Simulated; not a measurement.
# MgTe (Fm-3m): phonons and vibrational spectra

Aim: the vibrations of MgTe (Fm-3m), their spectra, and whether the structure is stable.

Main program and level: unnamed code; DFT LDA, scalar-relativistic, plane waves, PAW; PAW set soft_1.

This is a report of a sequence of runs, with most program output left out.

## 1. The starting structure

Symmetry: Fm-3m, No. 225, cubic system. The conventional cell has a = 5.945 Å, b = 5.945 Å, c = 5.945 Å, α = 90.00°, β = 90.00°, γ = 90.00°. Nearest to Mg lie 6 Te at 2.97 Å. Nearest to Te lie 6 Mg at 2.97 Å. Farther neighbours and most contacts between anions are not listed.

## 2. Relaxation

Harmonic phonons are second derivatives at a point where the forces vanish, and they are wanted at zero stress, so atoms and cell are relaxed first.

Input file input.yaml:

```yaml
crystal:
  lattice:
    - [0.0, 2.97239522, 2.97239522]
    - [2.97239522, 0.0, 2.97239522]
    - [2.97239522, 2.97239522, 0.0]
  atoms:
    - { symbol: Mg, position: [0.0, 0.0, 0.0] }
    - { symbol: Te, position: [0.5, 0.5, 0.5] }
kpoints:
  mp_grid: { grid: [10, 10, 10] }
hamiltonian:
  xc: lda
  pseudopotentials: { kind: paw, paw: { folder: soft_1 }, xc_functional: pbe }
scf:
  occupations: { method: gaussian, width: 0.02 }
output:
  forces: true
  stress: true
  eigenvalues: true
  write_density: true
  write_potential: true
  elf: true
  volumetric_format: npy
relax:
  adjacent_minimum: "off"
  f_tol: 0.005
  max_steps: 80
  cell: { stress_tol: 0.05 }
```

Run with:

```console
> dft run input.yaml --threads 4 --pin off --max-ram 10240MiB --backend cpu --events-out ev --progress --plain --runs-dir out
```

Elapsed: 3 s, on 4 threads of Arm Neoverse V2, shared host; peak memory 0.5 GiB; 10 s of CPU time.

Step by step:

| step | energy less that of the first step (eV) | largest force component (eV/Å) | pressure (GPa) | volume (Å³) |
| --- | --- | --- | --- | --- |
| 1 | 0.0000 | 0.0000 | -2.39 | 52.52 |
| 2 | -0.0184 | 0.0000 | 0.90 | 49.15 |
| 3 | -0.0204 | 0.0000 | -0.07 | 50.03 |
| 4 | -0.0204 | 0.0000 | 0.00 | 49.96 |
| 5* | -0.0200 | 0.0000 | 0.00 | 49.96 |

Relaxation steps marked * repeat the geometry before them on a plane-wave basis chosen anew for their cell, so energy and pressure can jump there.

Forces are held to the 48 operations that the run works with; a distortion that breaks them can't arise in this run.

| conventional cell, symmetrised | before | after | change |
| --- | --- | --- | --- |
| a (Å) | 5.945 | 5.846 | -1.7 % |
| b (Å) | 5.945 | 5.846 | -1.7 % |
| c (Å) | 5.945 | 5.846 | -1.7 % |
| volume (Å³/atom) | 26.26 | 24.98 | -4.9 % |

Final coordinates:

```xyz
2
Lattice="0.0000 2.9232 2.9232 2.9232 0.0000 2.9232 2.9232 2.9232 0.0000" Properties=species:S:1:pos:R:3 pbc="T T T"
Mg    0.0000    0.0000    0.0000
Te    2.9232    2.9232    2.9232
```

Numbers from this step:

```
pressure           : -0.003125 GPa
gap on the k-mesh  : 0.3907 eV
volume per atom    : 24.98 Å³
direct gap on mesh : 2.331 eV
```

ELF in the ac plane of the conventional cell at fractional y = 0.000, with atoms of Mg and Te within 0.2 Å of it. It is the smooth field of the valence electrons, not physical close to the nuclei.

Ten even steps from '0' (0.04) to '9' (0.74), each cell a mean:
```
3305973002698123
2104886335796102
1112588778863111
8742258999731368
9984224554313699
5688410010137876
1369711332049852
0159812313159730
0269812333059730
3579610221048863
7886311111125887
9973136887422589
5431369999842245
1013787656884100
3204985213697113
1315973001598123
```
Columns run along a (5.8 Å), rows up along c (5.8 Å), edges of the conventional cell, whose origin can differ from the input's. Atoms in or near the plane, at fractional coordinates: Mg at (0.00, 0.00), Mg at (0.50, 0.50), Te at (0.50, 0.00), Te at (0.00, 0.50).

Electrostatic potential energy in the ac plane of the conventional cell at fractional y = 0.000, with atoms of Mg and Te within 0.2 Å of it. With pseudopotentials it is smooth inside the atoms' cores, unlike the true potential.

Ten even steps from '_' (-73 eV) to '@' (16 eV), each cell a mean:
```
__--##%%%%##++%%@@##**%%@@%%++..
++**%%@@@@%%**++**++##@@@@%%##++
%%%%@@@@@@@@%%######%%@@@@@@%%%%
@@@@@@@@@@@@@@%%%%@@@@@@@@@@@@@@
%%%%@@@@@@@@@@%%%%@@@@@@@@@@@@%%
****%%@@@@@@%%####%%%%@@@@%%##**
##++**%%@@%%**--::++%%@@@@##++##
@@##**%%@@%%++____::##%%%%##**@@
@@##**%%@@%%++..__--##%%%%##++%%
**++##@@@@%%##++++**%%@@@@%%**++
####%%@@@@@@%%%%%%%%@@@@@@@@%%##
%%@@@@@@@@@@@@@@@@@@@@@@@@@@@@%%
%%@@@@@@@@@@@@%%%%%%@@@@@@@@@@%%
##%%%%@@@@%%##******%%@@@@@@%%##
::++%%@@@@##++####++**%%@@%%**--
__::##%%%%##**@@@@##**%%@@%%++__
```
Columns run along a (5.8 Å; values clipped at the 3rd and 97th percentile), rows up along c (5.8 Å), edges of the conventional cell, whose origin can differ from the input's. Atoms in or near the plane, at fractional coordinates: Mg at (0.00, 0.00), Mg at (0.50, 0.50), Te at (0.50, 0.00), Te at (0.00, 0.50).

Valence density in the ac plane of the conventional cell at fractional y = 0.000, with atoms of Mg and Te within 0.2 Å of it. It is the smooth field of the valence electrons, not physical close to the nuclei.

Ten steps, logarithmic in the rise over the least value, from '0' (0 e/Å³) to '9' (23 e/Å³), each cell a mean:
```
9610125886310038
4200013554210003
0000011222100000
0000000111000000
1100000000000011
4310000110000123
7531002674001246
9741004997101258
8631003896101258
5421000342000135
2210000000000112
1100000000000001
0000001111000000
1000012343100001
7400124675310026
9710125897410049
```
Columns run along a (5.8 Å), rows up along c (5.8 Å), edges of the conventional cell, whose origin can differ from the input's. Atoms in or near the plane, at fractional coordinates: Mg at (0.00, 0.00), Mg at (0.50, 0.50), Te at (0.50, 0.00), Te at (0.00, 0.50).

In this step the volume went from 26.26 to 24.98 Å³/atom.

## 3. Tight relaxation

Phonons need a cell at rest on their own settings, so the relaxation is repeated with tight tolerances on forces and stress on the k mesh and occupations of the first response run.

Input file input.yaml:

```yaml
crystal:
  lattice:
    - [0.0, 2.9232286855, 2.9232286855]
    - [2.9232286855, 0.0, 2.9232286855]
    - [2.9232286855, 2.9232286855, 0.0]
  atoms:
    - { symbol: Mg, position: [0.0, 0.0, 0.0] }
    - { symbol: Te, position: [0.5, 0.5, 0.5] }
kpoints:
  mp_grid: { grid: [12, 12, 12] }
hamiltonian:
  xc: lda
  pseudopotentials: { kind: paw, paw: { folder: soft_1 }, xc_functional: pbe }
scf:
  occupations: { method: fixed }
output:
  forces: true
  stress: true
  eigenvalues: true
relax:
  adjacent_minimum: "off"
  f_tol: 0.001
  max_steps: 60
  cell: { stress_tol: 0.01 }
```

Run time: 1.6 s. Hardware: 4 threads; peak memory 0.5 GiB.

Little changed from the start: no atom moved by 0.005 Å and no cell edge by 0.1 %.

This step gave:

```yaml
pressure: -0.004104 GPa
gap_on_the_k_mesh: 0.3878 eV
direct_gap_on_mesh: 2.332 eV
```

The forces vanish by symmetry and the pressure is -0.004 GPa, within the tolerances set. The cell now holds 24.98 Å³/atom.

## 4. Linear response at the zone centre

The zone centre comes first: it holds the modes that light can see, as far as symmetry allows. The response to a homogeneous field gives the Born charges and the dielectric tensor.

input.yaml: that of step 3 with these lines changed.

```diff
@@ -16,9 +16,6 @@
 output:
-  forces: true
-  stress: true
   eigenvalues: true
-relax:
-  adjacent_minimum: "off"
-  f_tol: 0.001
-  max_steps: 60
-  cell: { stress_tol: 0.01 }
+phonons:
+  method: dfpt
+  dielectric: true
+  rigid_motions: translations
```

Elapsed: 32 s, on 4 threads; peak memory 1.1 GiB; 2 min of CPU time.

This step gave:

```yaml
sum_rule_residual_before_enforcement: 9.48e-5 eV/Å²
miss_of_the_charge_sum_rule: 0.001025 e
estimated_error_of_the_dielectric_tensor: 0.02571
estimated_error_of_the_born_charges: 0.01729 e
point_group: m-3m
highest_optical_mode_at_the_zone_centre_no_lo_to_term: 161 cm⁻¹
lowest_optical_zone_centre_mode: 161 cm⁻¹
mean_high_frequency_dielectric_constant: 8.952
largest_born_charge_third_of_the_trace: 2.665 e
mean_static_dielectric_constant: 22.17
top_of_the_zone_centre_spectrum_with_the_field: 253.4 cm⁻¹
```

Without the LO-TO term. Patterns of degenerate modes are one choice out of their space. Modes at Γ, with each element's share of the kinetic energy:

```csv
mode,frequency (cm⁻¹),symmetry,Mg %,Te %
1,0.0,acoustic,16,84
2,0.0,acoustic,16,84
3,0.0,acoustic,16,84
4,161.0,T1u,84,16
5,161.0,T1u,84,16
6,161.0,T1u,84,16
```

Displacements in mode 6 (161.0 cm⁻¹), the largest set to 1:
```
Mg1  0.00  1.00 -0.32
Te2  0.00 -0.19  0.06
```

Optical modes at the zone centre, without and with the macroscopic field of the longitudinal modes; each column is sorted by frequency, so a row need not hold one and the same mode. Modes with and without the field, by row:

```csv
rank among optical modes,no field (cm⁻¹),"q along (1, 0, 0) (cm⁻¹)"
1,161,161
2,161,161
3,161,253.4
```

Born charge (rows field, columns displacement) (e), principal values of the symmetric part by kind of site:

| atom | atoms with these values | low | middle | high | mean |
| --- | --- | --- | --- | --- | --- |
| Mg1 | 1 | 2.67 | 2.67 | 2.67 | 2.67 |
| Te2 | 1 | -2.67 | -2.67 | -2.67 | -2.67 |

In full for Te2:

```
-2.67  0.00  0.00
 0.00 -2.67  0.00
 0.00  0.00 -2.67
```

High-frequency dielectric tensor:

```
8.95 0.00 0.00
0.00 8.95 0.00
0.00 0.00 8.95
```

Static dielectric tensor (ions relaxed, fixed cell):

```
22.17  0.00  0.00
 0.00 22.17  0.00
 0.00  0.00 22.17
```

Transverse modes. Lines of the infrared spectrum (strongest = 100):

| position (cm⁻¹) | label | relative intensity |
| --- | --- | --- |
| 161 | T1u | 100 |

Before it was imposed, the acoustic sum rule was missed by 9.5e-5 eV/Å² and the charge sum rule by 0.0010 e. Small misses are needed for a sound result but don't prove that mesh and cutoff are converged. The lowest optical mode is real, 161 cm⁻¹.

## 5. The dispersion

Stability and thermal properties need the whole zone. Linear response on a 4×4×4 q mesh gives force constants as far as a supercell of that size would, and the tensors from the zone-centre run are typed in so that the long-range dipole term is interpolated apart.

input.yaml, the sections that differ from step 4:

```yaml
phonons:
  method: dfpt
  qmesh: [4, 4, 4]
  temperatures: { t_max: 1000, t_step: 50 }
  qpath:
    path:
      - [[0.0, 0.0, 0.0], [0.5, 0.0, 0.5], [0.625, 0.25, 0.625]]
      - [[0.375, 0.375, 0.75], [0.0, 0.0, 0.0], [0.5, 0.5, 0.5], [0.5, 0.25, 0.75], [0.5, 0.0, 0.5]]
    npoints: 10
  non_analytic_term:
    high_frequency_dielectric_tensor: [[8.9524, 0.0, 0.0], [0.0, 8.9524, 0.0], [0.0, 0.0, 8.9524]]
    born_effective_charges:
      - { species: Mg, tensor: [[2.665, 0.0, 0.0], [0.0, 2.665, 0.0], [0.0, 0.0, 2.665]] }
      - { species: Te, tensor: [[-2.665, 0.0, 0.0], [0.0, -2.665, 0.0], [0.0, 0.0, -2.665]] }
    source: "zone-centre run at this cell"
# crystal, kpoints, hamiltonian, scf, output: as in step 4
```

Run time: 3.9 min. Hardware: 4 threads; peak memory 3.3 GiB.

This step gave:

| Property | Result |
| --- | --- |
| sum-rule residual before enforcement | 9.69e-5 eV/Å² |
| lowest frequency on the path | 0 cm⁻¹ |
| highest frequency on the path or at a solved wavevector | 285.2 cm⁻¹ |
| mean frequency | 133.3 cm⁻¹ |
| Debye temperature (second moment) | 273 K |
| logarithmic mean frequency | 117.7 cm⁻¹ |
| lowest mode on the q mesh (acoustic modes at Γ apart) | 39.72 cm⁻¹ |
| zero-point energy per atom | 24.78 meV |
| heat capacity at 300 K | 23.95 J/(mol atoms K) |
| vibrational entropy at 300 K | 39.72 J/(mol atoms K) |
| edges of the widest gap between branches, on path and mesh | 123.2, 157 cm⁻¹ |

Frequencies (cm⁻¹) solved at each irreducible wavevector; negative means imaginary. Frequencies by wavevector, by row:

```csv
q in reciprocal lattice units,star,mode 1,mode 2,mode 3,mode 4,mode 5,mode 6
0 0 0,1,0,0,0,161,161,161
0 0 0.25,8,53.8,53.8,92.1,164.9,164.9,270.2
0 0 -0.5,4,64.3,64.3,123.2,174.7,174.7,285.2
0 0.25 0.25,6,45.7,45.7,104.9,167.5,167.5,208.8
0 0.25 -0.5,24,63.3,89.7,93.5,169.6,181.6,209.8
0 0.25 -0.25,12,67.2,69.7,114,169.9,173.9,234.6
0 -0.5 -0.5,3,39.7,39.7,69.1,172.8,172.8,185.2
0.25 -0.5 -0.25,6,70.1,70.1,99.1,179.6,179.6,189
```

Interpolated from a 4×4×4 q mesh, with the LO-TO term (at Γ the limit along the path; where Γ stands inside the path, tables give the limit on arrival). The phonon branches at the labelled points (cm⁻¹):

```
    point  branch 1  branch 2  branch 3  branch 4  branch 5  branch 6
        Γ         0         0         0       161       161       253
  halfway        46        46       105       168       168       209
        X        40        40        69       173       173       185
  halfway        50        63        72       173       180       184
        U        64        75        96       174       180       195
jump to K        64        75        96       174       180       195
  halfway        60        62       101       162       176       250
        Γ         0         0         0       161       161       253
  halfway        54        54        92       165       165       270
        L        64        64       123       175       175       285
  halfway        70        85       106       173       180       228
        W        70        70        99       180       180       189
  halfway        53        73        77       176       181       183
        X        40        40        69       173       173       185
```

Tetrahedra on a 20×20×20 mesh, mean over bins of 5 cm-1. Interpolated from a 4×4×4 q mesh. Table of phonon density of states by wavenumber; read off at these points:

```csv
wavenumber (cm⁻¹),phonon density of states (1/cm⁻¹/cell)
2,1.0e-5
12,2.5e-4
18,6.5e-4
28,0.00195
32,0.00302
42,0.0115
48,0.0246
58,0.0399
62,0.0614
68,0.0897
72,0.0534
78,0.0527
88,0.0188
92,0.018
102,0.0445
112,0.027
118,0.00759
128,0
132,0
142,0
148,0
158,0.00447
162,0.0244
172,0.158
178,0.0930
188,0.0125
198,0.0119
202,0.0110
212,0.0100
218,0.00961
228,0.00947
232,0.00945
242,0.0101
248,0.0108
258,0.0114
262,0.00767
272,0.00446
278,0.00301
288,0
```

The partial phonon density of states has structure finer than the step of the table below, so its rows give means over 10 cm⁻¹, whole bins alone (the curve runs from -10 to 304 cm⁻¹). Peaks (cm⁻¹: height): Mg 173.4: 0.129; Te 66.9: 0.0771, 100.4: 0.0406, 173.4: 0.0164.

Phonopy on the run's constants, 17x17x17 mesh, Gaussian sigma 2.2 cm-1. Interpolated from a 4×4×4 q mesh. The partial phonon density of states by wavenumber; means over each step; values in 1/cm⁻¹/cell:

```
wavenumber (cm⁻¹)       Mg       Te
                0   7.9e-6   4.9e-5
               10   2.7e-5   1.5e-4
               20   1.3e-4   7.2e-4
               30   3.7e-4  0.00228
               40  0.00144  0.00790
               50  0.00424   0.0233
               60  0.00544   0.0465
               70  0.00648   0.0630
               80  0.00500   0.0398
               90  0.00207   0.0202
              100  0.00283   0.0327
              110  0.00190   0.0269
              120   3.0e-4  0.00628
              130   1.0e-6   8.9e-5
              140        0        0
              150   2.3e-4   2.1e-5
              160   0.0165  0.00170
              170   0.0954   0.0120
              180   0.0668   0.0127
              190   0.0141  0.00139
              200   0.0111   3.7e-4
              210  0.00994   2.0e-4
              220  0.00884   1.6e-4
              230   0.0104   1.9e-4
              240  0.00780   2.8e-4
              250   0.0124   5.8e-4
              260  0.00844   4.9e-4
              270  0.00511   1.3e-4
              280  0.00258   2.6e-5
              290   1.3e-4        0
```

(Continued in part 2 of 2.)

[Logs are printed without paths, hosts, clocks, repeated set-up lines and the standing remarks that a program may print on its own settings, such as how far it seeks lower states.]

[Hosts, paths, dates, database ids (printed as entryN), source tags and the programs' standing remarks are cut or masked in the printed files.]
